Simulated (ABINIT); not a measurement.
Related calculations, starting from InP (F-43m).

It takes space group F-43m (No. 216, cubic). Conventional cell: a = 5.869 Å, b = 5.869 Å, c = 5.869 Å, α = 90.00°, β = 90.00°, γ = 90.00°. In has 4 P at 2.54 Å nearest. Nearest to P lie 4 In at 2.54 Å. Farther neighbours are not listed.

```xyz
2
Lattice="0.0000 2.9343 2.9343 2.9343 0.0000 2.9343 2.9343 2.9343 0.0000" Properties=species:S:1:pos:R:3 pbc="T T T"
In    0.0000    0.0000    0.0000
P     1.4672    1.4672    1.4672
```

The cell and positions come from the Crystallography Open Database and are kept as given unless a step says otherwise.

One G0W0 run on LDA (4×4×4 mesh, 187 bands, screening to 179.6 eV, Godby-Needs plasmon pole) corrected all points of the mesh. The rows give the lowest empty level at some of them and its correction, each set counted from its own valence top. Program: ABINIT 10.8.3.

| k point | LDA level (eV) | correction (eV) |
| --- | --- | --- |
| Γ | 0.4573 | 0.853 |
| (0.500, 0.000, 0.000) | 1.295 | 0.890 |
| (0.250, 0.250, 0.000) | 2.325 | 0.862 |
| (0.500, 0.250, 0.000) | 2.399 | 0.797 |
| (-0.250, 0.250, 0.000) | 2.844 | 0.881 |
| (-0.250, 0.500, 0.250) | 4.181 | 0.614 |

Fit the values against the LDA level by a straight line and predict the withheld point, (0.500, 0.500, 0.000) (LDA level = 1.603). How good is the prediction?

Least squares: the means are x = 2.25 and y = 0.816 eV; Σ(x − x̄)(y − ȳ) = -0.4877 and Σ(x − x̄)² = 8.236, so the slope is -0.05921.

correction: 0.949 −0.0592 x eV, with an r.m.s. residual of 0.065 eV. It predicts 0.854 eV; the run gave 0.706 eV, a miss of −0.148 eV, 54 % of the range of the series. The form is too simple for this series.

A rigid shift has slope zero. Here the lowest empty band is squeezed by 5.9 %, and over these points the correction spans 0.28 eV. The scatter about the line shows that the correction follows the character of each state, not its energy alone.

Limits: not at the basis limit; screening runs away on this mesh; no spin-orbit coupling; coarse k mesh.

Measured cost of this study's runs, whether or not they are used above (ABINIT, LDA, InP, 2 atoms, cutoff 33 Ha), all on 8 MPI ranks of Arm Neoverse N1, shared host:

| run | k-mesh | bands | screening cutoff | frequencies | wall time |
| --- | --- | --- | --- | --- | --- |
| SCF | 6×6×6 | – | – | – | 12 s |
| states at fixed density | 4×4×4 | 195 | – | – | 47 s |
| screening | 4×4×4 | 187 | 6.6 Ha | plasmon pole | 85 s |
| G0W0 self-energy | 4×4×4 | 187 | 6.6 Ha | plasmon pole | 5.9 min |

Each time is that of one step. Some steps read the files of earlier runs, which need not all be listed here.

[Paths, hosts, dates, memory and timing lines, banners, echoed tables and standing remarks are left out of the program output.]

[Logs are printed without paths, hosts, clocks, repeated set-up lines and the standing remarks that a program may print on its own settings, such as how far it seeks lower states.]

[Runs of the session that timed out or met a known fault of the program may be left out.]

[Hosts, paths, dates, database ids (printed as entryN), source tags and the programs' standing remarks are cut or masked in the printed files.]

[G0W0 gaps are taken among the corrected bands and points alone; a level outside them can change the order at an edge.]

[Where the unnamed code stands beside ABINIT at settings called matched, ABINIT's density can come from a denser mesh and the files from another edition; pairs whose starting gaps differed by over 0.03 eV were left out, so agreement reads better than it is.]
